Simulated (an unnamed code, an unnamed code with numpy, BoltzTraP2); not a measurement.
# Band extrema and thermoelectric coefficients of NaHF2, part 3 of 4

How do electrons and holes move in NaHF2? Find the band edges, their curvature and the transport coefficients against doping.

unnamed code; DFT PBEsol+D3(BJ), scalar-relativistic, plane waves, PAW.

So far, gap on the ground-state mesh (eV): step 2 (a first look on a coarse mesh) 6.41; step 3 (relaxing cell and atoms, k-mesh 6×6×8, smearing width 0.02 eV) 6.68; step 6 (k-mesh 6×6×8, smearing width 0.01 eV, other band count) 6.68.

## 7. Transport from the interpolated bands

Boltzmann transport with one relaxation time: doping only moves the chemical potential, and τ drops out of the Seebeck and Hall coefficients.

This step: DFT PBEsol+D3(BJ), scalar-relativistic, plane waves, PAW (unnamed code with numpy post-processing).

Numbers from this step:

| Quantity | Value |
| --- | --- |
| hole density-of-states mass at 300 K | 6.85 m_e, all valleys |
| electron density-of-states mass at 300 K | 0.584 m_e, all valleys; rough where light |
| gap used | 6.677 eV |

Rigid bands, constant relaxation time; rows that the mesh does not resolve are left out. Transport, by row, the first 40 of 46 rows:

```
T (K)  doping (cm^-3, + holes)  mu - E_VBM (eV)  S x (uV/K)  S y (uV/K)  S z (uV/K)  sigma/tau x (1/(Ω m s))  sigma/tau y (1/(Ω m s))  sigma/tau z (1/(Ω m s))  kappa_e/tau x (W/(m K s))  kappa_e/tau y (W/(m K s))  kappa_e/tau z (W/(m K s))  S² sigma/tau x (W/(m K² s))  S² sigma/tau y (W/(m K² s))  S² sigma/tau z (W/(m K² s))  R_H, B along z (cm³/C)  Lorenz number (1e-8 V²/K²)  conductivity mass (m_e)  minority/majority carriers  mean S with tau ~ 1/DOS (uV/K)
  300                 -1.00e21            7.254       -18.8       -18.5       -17.7                  4.34e19                  4.22e19                  4.26e19                    3.04e14                    2.94e14                    3.02e14                      1.53e10                      1.44e10                      1.33e10                -0.00614                        2.34                    0.659                   6.20e-123                           -12.1
  300                 -3.00e20            6.944       -40.2       -39.9       -40.4                  1.36e19                  1.30e19                  1.36e19                    9.58e13                    9.16e13                    9.52e13                      2.20e10                      2.07e10                      2.22e10                 -0.0207                        2.34                    0.631                   3.30e-117                           -27.3
  300                 -1.00e19            6.682      -231.2        -231      -233.5                  4.92e17                  4.68e17                  4.62e17                    2.81e12                    2.69e12                    2.70e12                      2.63e10                      2.50e10                      2.52e10                  -0.625                        1.92                    0.594                   2.50e-111                          -191.7
  300                 -3.00e18            6.646      -330.2      -329.9      -332.4                  1.48e17                  1.41e17                  1.39e17                    8.27e11                    7.90e11                    7.92e11                      1.61e10                      1.53e10                      1.53e10                   -2.09                        1.88                    0.593                   3.40e-110                          -288.5
  300                 -1.00e18            6.616      -423.5      -423.1      -425.7                  4.93e16                  4.70e16                  4.63e16                    2.74e11                    2.62e11                    2.62e11                       8.85e9                       8.42e9                       8.38e9                   -6.26                        1.86                    0.593                   3.30e-109                          -381.2
  300                 -1.00e17            6.555      -621.3      -620.9      -623.4                  4.94e15                  4.71e15                  4.63e15                    2.73e10                    2.61e10                    2.61e10                       1.90e9                       1.81e9                       1.80e9                   -62.6                        1.86                    0.592                   3.40e-107                          -578.7
  300                  1.00e17           0.2175       942.7       944.2       903.5                  4.68e14                  1.29e15                  8.60e13                     2.60e9                     7.19e9                     2.88e8                       4.16e8                       1.15e9                     70200000                    62.4                        1.82                     4.59                   3.40e-107                           884.7
  300                  1.00e18           0.1579       744.3       745.8       705.1                  4.68e15                  1.29e16                  8.60e14                    2.60e10                    7.19e10                     2.88e9                       2.59e9                       7.17e9                       4.27e8                    6.24                        1.82                     4.59                   3.40e-109                           686.3
  300                  3.00e18           0.1295       649.7       651.2       610.5                  1.40e16                  3.87e16                  2.58e15                    7.79e10                    2.16e11                     8.63e9                       5.92e9                      1.64e10                       9.61e8                    2.08                        1.82                     4.59                   3.80e-110                           591.7
  300                  1.00e19           0.0982       546.1       547.6       506.8                  4.67e16                  1.29e17                  8.58e15                    2.60e11                    7.19e11                    2.88e10                      1.39e10                      3.86e10                       2.20e9                   0.624                        1.82                     4.59                   3.40e-111                           488.2
  300                  3.00e19           0.0695       451.8       453.3       412.3                  1.40e17                  3.86e17                  2.56e16                    7.80e11                    2.16e12                    8.61e10                      2.86e10                      7.94e10                       4.36e9                   0.208                        1.83                     4.59                   3.70e-112                           394.1
  300                  1.00e20            0.037       349.6         351       309.1                  4.66e17                  1.29e18                  8.42e16                    2.60e12                    7.21e12                    2.85e11                      5.69e10                      1.58e11                       8.05e9                  0.0624                        1.83                     4.61                   3.10e-113                           292.6
  300                  3.00e20            0.005         259       260.3       215.9                  1.38e18                  3.84e18                  2.42e17                    7.85e12                    2.17e13                    8.39e11                      9.29e10                      2.60e11                      1.13e10                  0.0208                        1.86                     4.64                   3.00e-114                           204.1
  300                  1.00e21          -0.0382       167.7       168.8       116.2                  4.50e18                  1.25e19                  6.91e17                    2.63e13                    7.28e13                    2.61e12                      1.27e11                      3.57e11                       9.33e9                 0.00622                        1.91                     4.77                   1.70e-115                           119.5
  600                 -1.00e21             7.25       -37.8       -38.4       -36.5                  4.27e19                  4.15e19                  4.20e19                    6.09e14                    5.91e14                    5.98e14                      6.12e10                      6.12e10                      5.59e10                -0.00623                        2.37                     0.67                    1.80e-61                             -23
  600                 -3.00e20            6.936       -78.2       -78.7       -78.8                  1.35e19                  1.29e19                  1.34e19                    1.81e14                    1.74e14                    1.79e14                      8.25e10                      8.00e10                      8.35e10                 -0.0208                        2.23                    0.636                    2.50e-58                           -52.1
  600                 -1.00e20            6.788      -139.3      -139.6      -141.8                  4.66e18                  4.44e18                  4.56e18                    5.73e13                    5.48e13                    5.61e13                      9.05e10                      8.65e10                      9.17e10                 -0.0625                        2.05                    0.619                    1.30e-56                          -103.2
  600                 -3.00e19             6.69      -227.7      -227.9      -230.8                  1.43e18                  1.36e18                  1.38e18                    1.64e13                    1.57e13                    1.60e13                      7.39e10                      7.05e10                      7.33e10                  -0.208                        1.92                     0.61                    3.00e-55                          -186.1
  600                 -1.00e19            6.622      -317.6      -317.7      -320.7                  4.78e17                  4.55e17                  4.60e17                    5.36e12                    5.12e12                    5.22e12                      4.82e10                      4.60e10                      4.73e10                  -0.625                        1.88                    0.607                    3.30e-54                          -273.8
  600                 -3.00e18            6.556      -419.6      -419.6      -422.8                  1.44e17                  1.37e17                  1.38e17                    1.60e12                    1.53e12                    1.55e12                      2.53e10                      2.41e10                      2.47e10                   -2.08                        1.86                    0.606                    4.00e-53                          -374.9
  600                 -1.00e18            6.498      -513.7      -513.8      -516.9                  4.80e16                  4.57e16                  4.60e16                    5.31e11                    5.07e11                    5.17e11                      1.27e10                      1.21e10                      1.23e10                   -6.25                        1.86                    0.606                    3.70e-52                          -468.8
  600                 -1.00e17            6.379      -711.9        -712      -715.1                  4.80e15                  4.57e15                  4.60e15                    5.30e10                    5.07e10                    5.16e10                       2.43e9                       2.32e9                       2.35e9                   -62.5                        1.85                    0.605                    3.70e-50                          -666.9
  600                  1.00e17           0.4936        1035        1028        1004                  4.24e14                  1.16e15                  5.43e13                     4.46e9                     9.98e9                     8.62e8                       4.55e8                       1.23e9                     54700000                    61.2                        1.55                     5.15                    3.70e-50                           979.8
  600                  1.00e18           0.3745       836.9       829.6       805.9                  4.24e15                  1.16e16                  5.43e14                    4.46e10                    9.98e10                     8.62e9                       2.97e9                       8.01e9                       3.52e8                    6.12                        1.55                     5.15                    3.70e-52                           781.4
  600                  3.00e18           0.3177       742.2         735       711.2                  1.27e16                  3.49e16                  1.63e15                    1.34e11                    2.99e11                    2.59e10                       7.01e9                      1.89e10                       8.23e8                    2.04                        1.55                     5.15                    4.10e-53                           686.7
  600                  1.00e19           0.2554       638.5       631.3       607.6                  4.24e16                  1.16e17                  5.42e15                    4.46e11                    9.97e11                    8.63e10                      1.73e10                      4.64e10                       2.00e9                   0.612                        1.55                     5.15                    3.70e-54                           583.1
  600                  3.00e19           0.1983         544       536.7       513.2                  1.27e17                  3.49e17                  1.62e16                    1.34e12                    2.99e12                    2.59e11                      3.76e10                      1.01e11                       4.27e9                   0.204                        1.55                     5.15                    4.10e-55                           488.6
  600                  1.00e20           0.1353       440.7       433.2       410.4                  4.23e17                  1.16e18                  5.36e16                    4.46e12                    9.96e12                    8.68e11                      8.22e10                      2.18e11                       9.02e9                  0.0612                        1.56                     5.16                    3.60e-56                           385.6
  600                  3.00e20           0.0761       347.2       339.4       318.7                  1.26e18                  3.47e18                  1.56e17                    1.34e13                    2.98e13                    2.64e12                      1.52e11                      3.99e11                      1.59e10                  0.0204                        1.56                     5.19                    3.80e-57                             293
  600                  1.00e21           0.0058       247.6       238.5       226.3                  4.15e18                  1.14e19                  4.78e17                    4.50e13                    9.81e13                    9.23e12                      2.54e11                      6.46e11                      2.44e10                 0.00607                        1.59                     5.29                    3.00e-58                             196
  900                 -1.00e21            7.244       -56.1       -56.9       -54.4                  4.26e19                  4.13e19                  4.18e19                    8.84e14                    8.58e14                    8.66e14                      1.34e11                      1.34e11                      1.24e11                -0.00624                        2.31                    0.673                    7.50e-41                           -34.2
  900                 -3.00e20            6.923      -111.1        -112      -111.3                  1.34e19                  1.28e19                  1.33e19                    2.57e14                    2.47e14                    2.51e14                      1.66e11                      1.61e11                      1.65e11                 -0.0208                        2.12                    0.641                    1.60e-38                           -77.5
  900                 -1.00e20            6.759        -184      -184.6      -185.8                  4.59e18                  4.38e18                  4.52e18                    8.17e13                    7.85e13                    7.97e13                      1.55e11                      1.49e11                      1.56e11                 -0.0625                        1.97                    0.626                    3.90e-37                          -142.8
  900                 -3.00e19            6.636      -278.6      -279.1        -281                  1.40e18                  1.33e18                  1.36e18                    2.38e13                    2.29e13                    2.32e13                      1.08e11                      1.04e11                      1.08e11                  -0.208                         1.9                     0.62                    6.40e-36                          -233.8
  900                 -1.00e19            6.542      -370.5      -370.9      -373.1                  4.67e17                  4.46e17                  4.55e17                    7.85e12                    7.54e12                    7.64e12                      6.41e10                      6.13e10                      6.34e10                  -0.625                        1.87                    0.618                    6.40e-35                          -324.4
  900                 -3.00e18            6.446      -473.2      -473.7      -475.9                  1.40e17                  1.34e17                  1.37e17                    2.35e12                    2.25e12                    2.28e12                      3.14e10                      3.00e10                      3.09e10                   -2.08                        1.86                    0.617                    7.40e-34                          -426.7
  900                 -1.00e18             6.36      -567.6      -568.1      -570.3                  4.68e16                  4.46e16                  4.56e16                    7.81e11                    7.50e11                    7.60e11                      1.51e10                      1.44e10                      1.48e10                   -6.25                        1.86                    0.617                    6.70e-33                            -521
  900                 -1.00e17            6.181      -765.9      -766.3      -768.6                  4.68e15                  4.47e15                  4.56e15                    7.81e10                    7.50e10                    7.60e10                       2.75e9                       2.62e9                       2.69e9                   -62.5                        1.86                    0.617                    6.80e-31                          -719.2
  900                  1.00e17            0.793        1090        1066        1138                  3.86e14                  9.89e14                  5.09e13                     5.85e9                     9.73e9                     1.74e9                       4.58e8                       1.12e9                     66000000                    60.4                        1.35                     5.93                    6.80e-31                            1027
  900                  1.00e18           0.6145       891.3       867.8         940                  3.86e15                  9.89e15                  5.09e14                    5.85e10                    9.73e10                    1.74e10                       3.07e9                       7.45e9                       4.50e8                    6.04                        1.35                     5.93                    6.80e-33                           828.8
```

Mean of the diagonal. Table of Seebeck coefficient by p-type doping:

```
p-type doping (cm^-3)  300 K (μV/K)  600 K (μV/K)  900 K (μV/K)
               1.0e17           930          1022          1098
               1.0e18           732           824           900
               3.0e18           637           730           805
               1.0e19           534           626           701
               3.0e19           439           531           607
               1.0e20           337           428           504
               3.0e20           245           335           410
               1.0e21           151           237           311
```

The density of states has structure finer than the step of the table below, so its rows give means over 0.5 eV, whole bins alone (the curve runs from -1.5 to 8.14 eV). Peaks (eV: height): -1.02: 6.80, -0.70: 9.26, -0.46: 10.1.

The density of states by energy, zero at the valence-band maximum; means over each step:

| energy (eV) | density of states (states/eV/cell) |
| --- | --- |
| -1.0 | 5.58 |
| -0.5 | 7.82 |
| 0.0 | 1.02 |
| 0.5 | 0 |
| 1.0 | 0 |
| 1.5 | 0 |
| 2.0 | 0 |
| 2.5 | 0 |
| 3.0 | 0 |
| 3.5 | 0 |
| 4.0 | 0 |
| 4.5 | 0 |
| 5.0 | 0 |
| 5.5 | 0 |
| 6.0 | 0 |
| 6.5 | 0.00365 |
| 7.0 | 0.0816 |
| 7.5 | 0.150 |

Settings: bands on 10×10×12 points, 1880 star functions (5 a point), sums on 50×50×60; no shift of the gap.

The thermal density-of-states mass of electrons, 0.58 mₑ, agrees with 0.59 mₑ from the curvature and the valley count.

Wall times in the study that this comes from, which may hold more runs than are used here (unnamed code, PBEsol+D3(BJ), NaHF2, 4 atoms, cutoff 420 eV), all on 2 threads of Arm Neoverse V1, shared host:

| run | k-mesh | dense mesh | runs | wall time |
| --- | --- | --- | --- | --- |
| SCF | 6×6×6 | – | 1 | 2.6 s |
| cell relaxation | 6×6×8 | – | 2 | 7.6 to 43 s each |
| SCF | 6×6×8 | – | 2 | 6.3 to 8.6 s each |
| SCF, dense-mesh levels and bands, from a saved state | 6×6×8 | 10×10×12 | 1 | 16 s |
| SCF and states at listed k-points, from a saved state | 6×6×8 | – | 1 | 7.2 s |

[end of part 3 of 4]

[Launcher and loader lines and one remark on files are left out of these logs.]

[Logs are printed without paths, hosts, clocks, repeated set-up lines and the standing remarks that a program may print on its own settings, such as how far it seeks lower states.]

[Hosts, paths, dates, database ids (printed as entryN), source tags and the programs' standing remarks are cut or masked in the printed files.]
